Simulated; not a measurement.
# Where V_S (site 1) puts its levels in the gap of SrAl2S4 (Cccm)

Wanted: the transition levels of a vacancy in SrAl2S4 (Cccm), from a cell of 56 host atoms with 1 S taken out.

Main program and level: unnamed code; place-levels on PBEsol runs: charge-transition levels and formation energies with image-charge correction and potential alignment at the atomic sites.

### 1. Set-up

The cell holds 55 atoms: 8 Sr, 16 Al and 31 S. Cell: a = 14.695 Å, b = 11.978 Å, c = 11.937 Å, α = 75.8°, β = 52.2°, γ = 52.0°. It derives from SrAl2S4 (space group Cccm). Nearest the centre at fractional (0.324, 0.676, 0.591): Al13 at 2.25 Å, Al10 at 2.29 Å, Sr2 at 3.07 Å, Sr6 at 3.07 Å, S29 at 3.27 Å, S28 at 3.42 Å, S30 at 3.63 Å, Al12 at 3.71 Å.

Known beforehand: the electronic dielectric constant, (5.15, 4.65, 4.64), and the static one, (9.32, 8.46, 7.92), computed on the host (DFPT, PBEsol).

The cell's shortest repeat is 11.8 Å.

### 2. What was run first

Levels follow from differences of total energies between charge states, each relaxed by itself.

Random displacements of about 0.05 Å break the site symmetry at the start, so that the relaxation can reach a distorted minimum if there is one. Forces are taken at the zone centre alone. The cell holds 1 electron more than the neutral one, with a uniform background that keeps it neutral on the whole. The electron count is odd, so at least one spin is unpaired; this run locks the moment at 1 μB.

One of the inputs; charge, spin and start change from state to state.

qm1_M1.relax/input.yaml reads:

```yaml
crystal:
  lattice:
    - [0.0, 10.36681639, 10.41477586]
    - [5.91708552, 0.0, 10.41477586]
    - [5.91708552, 10.36681639, 0.0]
  atoms:
    - { symbol: Sr, position: [0.375, 0.875, 0.125] }
    - { symbol: Sr, position: [0.375, 0.875, 0.625] }
    - { symbol: Sr, position: [0.875, 0.375, 0.125] }
[... 3 atom lines left out ...]
    - { symbol: Sr, position: [0.625, 0.125, 0.375] }
[... 3 atom lines left out ...]
    - { symbol: Al, position: [0.61860937, 0.38139063, 0.11981373] }
    - { symbol: Al, position: [0.61860937, 0.38139063, 0.61981373] }
    - { symbol: Al, position: [0.38139063, 0.61860937, 0.38018627] }
    - { symbol: Al, position: [0.38139063, 0.61860937, 0.88018627] }
    - { symbol: Al, position: [0.88139063, 0.11860937, 0.38018627] }
[... 1 atom line left out ...]
    - { symbol: Al, position: [0.36981373, 0.13018627, 0.36860937] }
[... 11 atom lines left out ...]
    - { symbol: S, position: [0.17636382, 0.82363618, 0.40893285] }
    - { symbol: S, position: [0.17636382, 0.82363618, 0.90893285] }
    - { symbol: S, position: [0.67636382, 0.32363618, 0.40893285] }
[... 9 atom lines left out ...]
    - { symbol: S, position: [0.41743095, 0.91743095, 0.33256905] }
[... 4 atom lines left out ...]
    - { symbol: S, position: [0.08256905, 0.08256905, 0.66743095] }
    - { symbol: S, position: [0.58256905, 0.58256905, 0.16743095] }
    - { symbol: S, position: [0.58256905, 0.58256905, 0.66743095] }
[... 1 atom line left out ...]
    - { symbol: S, position: [0.08256905, 0.58256905, 0.66743095] }
[... 2 atom lines left out ...]
    - { symbol: S, position: [0.41743095, 0.41743095, 0.33256905] }
    - { symbol: S, position: [0.41743095, 0.41743095, 0.83256905] }
[... 1 atom line left out ...]
    - { symbol: S, position: [0.91743095, 0.91743095, 0.83256905] }
  supercell: [1, 1, 1]
  defects: [{ vacancy: 25 }]
total_charge: -1
basis:
  ecutwfc: 420
  xc_grid: 2
hamiltonian:
  xc: pbesol
kpoints:
  mp_grid: { grid: [1, 1, 1] }
magnetization:
  spin_polarized: true
  initial_magnetization: 1
  spin_locking: { lock_magnetization: hard }
scf:
  occupations: { method: fixed }
  max_iter: 100
output:
  forces: true
  charged_corrections: { epsilon: [5.15, 4.65, 4.64], static_epsilon: [9.32, 8.46, 7.92] }
relax:
  f_tol: 0.02
  max_steps: 80
  random_displacement: { amplitude: 0.05, seed: 5740 }
checkpoint:
  write: "../qm1_M1.relax.run"
  compress: false
  write_wavefunctions: true
  write_every: 100000
```

The run is started by

```bash
$ dft run input.yaml --threads 4 --pin off --max-ram 6594MiB --backend cpu --events-out ev --progress --plain --runs-dir out
```

The relaxed structure is kept and the sampling changed to a 2×2×2 shifted mesh.

The run of this state that the levels use, under PBEsol:

qm1_M1.point/input.yaml reads:

```yaml
crystal:
  checkpoint: "../qm1_M1.relax.run"
  host: checkpoint
total_charge: -1
basis:
  ecutwfc: 420
  xc_grid: 2
hamiltonian:
  xc: pbesol
kpoints:
  mp_grid: { grid: [2, 2, 2], shift: [0.5, 0.5, 0.5] }
magnetization:
  spin_polarized: true
  initial_magnetization: 1
  spin_locking: { lock_magnetization: hard }
scf:
  occupations: { method: fermi_dirac, width: 0.01 }
  max_iter: 100
output:
  forces: true
  eigenvalues: true
  charged_corrections:
    epsilon: [5.15, 4.65, 4.64]
    static_epsilon: [9.32, 8.46, 7.92]
    defect_position: [0.322457, 0.677543, 0.588355]
  eigenstates: { localisation: true }
  populations: true
  efg: {}
checkpoint:
  read: "../qm1_M1.relax.run"
  write: "../qm1_M1.point.run"
  compress: false
  write_wavefunctions: false
  write_every: 100000
```

Relaxations under PBEsol at the zone centre alone; times on 4 threads of AMD EPYC 9R45, shared host:

| charge | moment (μB) | occupations | outcome | steps | largest displacement against the far atoms (Å) | time |
| --- | --- | --- | --- | --- | --- | --- |
| −1 | 1 | fixed | converged | 14 | 0.48 | 53 s |
| 0 | 0 | fixed | converged | 6 | 0.26 | 12 s |
| +1 | 1 | fixed | converged | 16 | 1.16 | 56 s |
| +2 | 0 | fixed | converged | 11 | 1.20 | 21 s |

Single points under PBEsol at a 2×2×2 shifted mesh; times on 4 threads of AMD EPYC 9R45, shared host:

| charge | moment (μB) | occupations | outcome | time |
| --- | --- | --- | --- | --- |
| −1 | 1 | fermi-dirac | converged | 45 s |
| 0 | 0 | fermi-dirac | converged | 26 s |
| +1 | 1 | fermi-dirac | converged | 49 s |
| +2 | 0 | fermi-dirac | converged | 22 s |

Distances (Å) from the ideal centre to the nearest atoms after relaxation with PBEsol:

| charge | moment (μB) | 1. | 2. | 3. | 4. | 5. | 6. |
| --- | --- | --- | --- | --- | --- | --- | --- |
| −1 | 1 | Al 1.87 | Al 2.05 | Sr 2.96 | Sr 3.06 | S 3.23 | S 3.31 |
| 0 | 0 | Al 2.01 | Al 2.18 | Sr 3.12 | Sr 3.12 | S 3.19 | S 3.54 |
| +1 | 1 | Al 2.03 | Sr 3.13 | Sr 3.13 | S 3.15 | S 3.37 | Al 3.41 |
| +2 | 0 | Al 2.71 | S 3.16 | Sr 3.23 | Sr 3.23 | Al 3.45 | S 3.47 |

### 3. Placing the levels, PBEsol

A charged cell interacts with its images and the background, and its potential has another zero than the host's. place-levels removes the first by a point-charge model, screened by the static dielectric constant since the ions have relaxed around the charge, and the second by comparing potentials at atoms far from the defect.

The host is a run of the defect-free crystal in the same cutoffs, grids and k-points, so that basis and sampling errors cancel in part in the differences. The host is run in a cell of 28 atoms on a matching mesh. Its band edges are searched through the zone by a band path, so the gap is smaller than, or equal to, that on the mesh. Chemical potentials are energies per atom of S (S12 rings, Pnnm, not the stable S8 form), run with the same functional and cutoff.

levels.point.yaml reads:

```yaml
host:
  run: host.point.run
states: [qm1_M1.point.run, q0.point.run, qp1_M1.point.run, qp2.point.run]
geometry_from:
  qm1_M1.point.run: qm1_M1.relax.run
  q0.point.run: q0.relax.run
  qp1_M1.point.run: qp1_M1.relax.run
  qp2.point.run: qp2.relax.run
  host.point.run: host.relax.run
chemical_potentials:
  S:
    energy: -884.879081
    dataset: "<sha256 of the dataset>"
```

The run is started by

```bash
$ dft place-levels levels.point.yaml -- --threads 4 --pin off --max-ram 6594MiB
```

Numbers of over 12 decimals in the logs are rounded to 6 here.

The program printed:

```text
[... repeated set-up lines and file paths are left out, and long positions are rounded to six places ...]
(+2/+1) 1.217 eV above the valence edge, 2.583 eV under the conduction edge
(+1/0) 1.345 eV above the valence edge, 2.455 eV under the conduction edge
(0/-1) 3.450 eV above the valence edge, 0.350 eV under the conduction edge
formation energy of charge +2: +0.995 eV with the Fermi level at the valence edge
formation energy of charge +1: +2.212 eV with the Fermi level at the valence edge
formation energy of charge 0: +3.557 eV with the Fermi level at the valence edge
formation energy of charge -1: +7.007 eV with the Fermi level at the valence edge
  edges by pbesol, gap 3.800 eV; the host is sampled to repeats of 23.87 Å
  the defect's cells are sampled to repeats of 23.87 Å, like sampling
  charge +2: -63852.7837 eV with its correction of +0.422 eV, at epsilon [9.32, 8.46, 7.92], aligned at sites: -0.2354 eV, mean over 18 atomic sites at or beyond 5.92 Å from the host's site at [0.3236, 0.6764, 0.5911] by the defect at [0.3225, 0.6775, [...]
  charge +1: -63847.1245 eV with its correction of +0.014 eV, at epsilon [9.32, 8.46, 7.92], aligned at sites: -0.2094 eV, mean over 18 atomic sites at or beyond 5.92 Å from the host's site at [0.3236, 0.6764, 0.5911] by the defect at [0.3225, 0.6775, [...]
  charge 0: +0.000 eV for its dipole among its images, +0.000 omitted
  charge -1: -63833.4443 eV with its correction of +0.349 eV, at epsilon [9.32, 8.46, 7.92], aligned at sites: -0.1261 eV, mean over 18 atomic sites at or beyond 5.92 Å from the host's site at [0.3236, 0.6764, 0.5911] by the defect at [0.3225, 0.6775, [...]
  of states[3] (qp2.point.run): how wide its charge is, is not read beside other atoms or cores, and a band state would take no correction. [...]
  of states[2] (qp1_M1.point.run): how wide its charge is, is not read beside other atoms or cores, and a band state would take no correction. [...]
  of states[0] (qm1_M1.point.run): how wide its charge is, is not read beside other atoms or cores, and a band state would take no correction. [...]
```

Run time: 0.14 s. Hardware: 4 threads of AMD EPYC 9R45, shared host.

Levels between the charges placed, in eV above the valence top:

|  | gap (eV) | (+2/+1) | (+1/0) | (0/−1) |
| --- | --- | --- | --- | --- |
| PBEsol | 3.80 | 1.22 | 1.35 | 3.45 |

Corrections by state:

| charge | moment (μB) | image terms and alignment (eV) | band filling (eV) | ε used | over the lowest of its charge, as the program ranks them, band filling apart (eV) |
| --- | --- | --- | --- | --- | --- |
| +2 | 0.0 | 0.422 | - | principal values (7.92, 8.46, 9.32) | 0.000 |
| +1 | 1.0 | 0.014 | - | principal values (7.92, 8.46, 9.32) | 0.000 |
| 0 | 0.0 | 0.000 | - | - | 0.000 |
| −1 | 1.0 | 0.349 | - | principal values (7.92, 8.46, 9.32) | 0.000 |

From the program's caveats on the states, each cut to its opening words:

- charge +2, +1 (1 μB), −1 (1 μB): how wide its charge is, is not read beside other atoms or cores, and a band state would take no correction
- charge +2: its alignment with the host at atomic sites is doubtful: the mean over the far sites moves by -0.1331 eV from their farther parts to their nearer, more than [...]
- charge +2: the far atoms show a dipole or second moment of the defect's charge, for which the correction takes or leaves out 0.446 eV: further moments aren't read, and [...]
- charge +2: its displacements don't fall off away from the defect: farther atoms stand 0.049 Å off the host's places
- charge +1 (1 μB): its alignment with the host at atomic sites is doubtful: the mean over the far sites moves by -0.1028 eV from their farther parts to their nearer, more than [...]
- charge +1 (1 μB): the far atoms show a dipole or second moment of the defect's charge, for which the correction takes or leaves out 0.486 eV: further moments aren't read, and [...]
- charge +1 (1 μB): its displacements don't fall off away from the defect: farther atoms stand 0.062 Å off the host's places
- charge −1 (1 μB): the far atoms show a dipole or second moment of the defect's charge, for which the correction takes or leaves out 0.08 eV: further moments aren't read, and the [...]
- charge −1 (1 μB): its displacements don't fall off away from the defect: farther atoms stand 0.026 Å off the host's places

Chemical potentials of the elements' reference phases, run alike. Formation energy by charge state (elemental references; gap 3.80 eV):

| charge | at valence top (eV) | at conduction bottom (eV) | correction included (eV) |
| --- | --- | --- | --- |
| +2 | 0.99 | 8.60 | 0.42 |
| +1 | 2.21 | 6.01 | 0.01 |
| 0 | 3.56 | 3.56 | 0.00 |
| −1 | 7.01 | 3.21 | 0.35 |

| Fermi level (eV) | lowest formation energy (eV) |
| --- | --- |
| 0.00 | 0.99 |
| 0.35 | 1.69 |
| 0.69 | 2.38 |
| 1.04 | 3.07 |
| 1.38 | 3.56 |
| 1.73 | 3.56 |
| 2.07 | 3.56 |
| 2.42 | 3.56 |
| 2.76 | 3.56 |
| 3.11 | 3.56 |
| 3.45 | 3.55 |
| 3.80 | 3.21 |

Transition levels lie at 1.22 eV (+2/+1), 1.35 eV (+1/0) and 3.45 eV (0/−1) above the valence top.

### 4. The same at the relaxations' own k-points

The relaxations' own energies give the levels at their sampling, for comparison.

levels.relax_mesh.yaml reads:

```yaml
host:
  run: host.relax.run
states: [qm1_M1.relax.run, q0.relax.run, qp1_M1.relax.run, qp2.relax.run]
chemical_potentials:
  S:
    energy: -884.879081
    dataset: "<sha256 of the dataset>"
```

The run is started by

```bash
$ dft place-levels levels.relax_mesh.yaml -- --threads 4 --pin off --max-ram 6594MiB
```

The program printed:

```text
(+2/+1) 1.157 eV above the valence edge, 2.642 eV under the conduction edge
(+1/0) 1.251 eV above the valence edge, 2.547 eV under the conduction edge
(0/-1) 3.504 eV above the valence edge, 0.294 eV under the conduction edge
formation energy of charge +2: +1.034 eV with the Fermi level at the valence edge
formation energy of charge +1: +2.190 eV with the Fermi level at the valence edge
formation energy of charge 0: +3.442 eV with the Fermi level at the valence edge
formation energy of charge -1: +6.946 eV with the Fermi level at the valence edge
  edges by pbesol, gap 3.798 eV; the host is sampled to repeats of 11.83 Å
[... the lines on each state left out ...]
```

It took 0.08 s on 4 threads.

Levels between neighbouring charges, in eV above the valence top:

|  | gap (eV) | (+2/+1) | (+1/0) | (0/−1) |
| --- | --- | --- | --- | --- |
| the zone centre alone | 3.80 | 1.16 | 1.25 | 3.50 |
| a 2×2×2 shifted mesh | 3.80 | 1.22 | 1.35 | 3.45 |

Going from the zone centre alone to a 2×2×2 shifted mesh moves the levels that carry no band-filling term by up to 0.09 eV and formation energies against the elements by up to 0.11 eV.

### 5. Summary of results

| Property | Result |
| --- | --- |
| gap of the host | 3.80 eV (PBEsol) |
| level (plus 2/plus 1) | 1.22 eV above the valence top |
| level (plus 1/0) | 1.35 eV above the valence top |
| level (0/minus 1) | 3.45 eV above the valence top |
| lowest of the charges placed, just above the valence top (0.02 eV) | +2 |
| lowest of the charges placed, just below the conduction bottom (0.02 eV) | −1 |
| lowest formation energy at mid-gap of the charges run, elemental references | 3.56 eV |

**Reading.** Of the charges placed (−1, 0, +1 and +2), the lowest changes at 1.22 eV (+2/+1), 1.35 eV (+1/0) and 3.45 eV (0/−1) above the valence top, in a gap of 3.80 eV. Charges above +2 and below −1 were not placed, so these runs say nothing of levels that involve them. States placed: +2 at 0 μB; +1 at 1 μB; 0 at 0 μB; −1 at 1 μB. Other spin states or structures, where not listed, weren't placed. Going from the zone centre alone to a 2×2×2 shifted mesh moves the levels that carry no band-filling term by up to 0.09 eV and formation energies against the elements by up to 0.11 eV. The program doubts the alignment of potentials for at least one state, a sign that the cell is small. Keep in mind: PBEsol makes the gap too small and tends to spread out bound carriers.

[Logs are printed without paths, hosts, clocks, repeated set-up lines and the standing remarks that a program may print on its own settings, such as how far it seeks lower states.]

[Hosts, paths, dates, database ids (printed as entryN), source tags and the programs' standing remarks are cut or masked in the printed files.]

[Where a table of states has a column of steps, it counts the stored structures, which are thinned; the runs took as many ionic steps or more.]

[A defect's name tells the site on which it was built; relaxed atoms can leave that site.]

[For some hosts the program warned that the k-mesh of the response run may be too coarse for force constants and the static dielectric constant; such warnings are not shown here.]
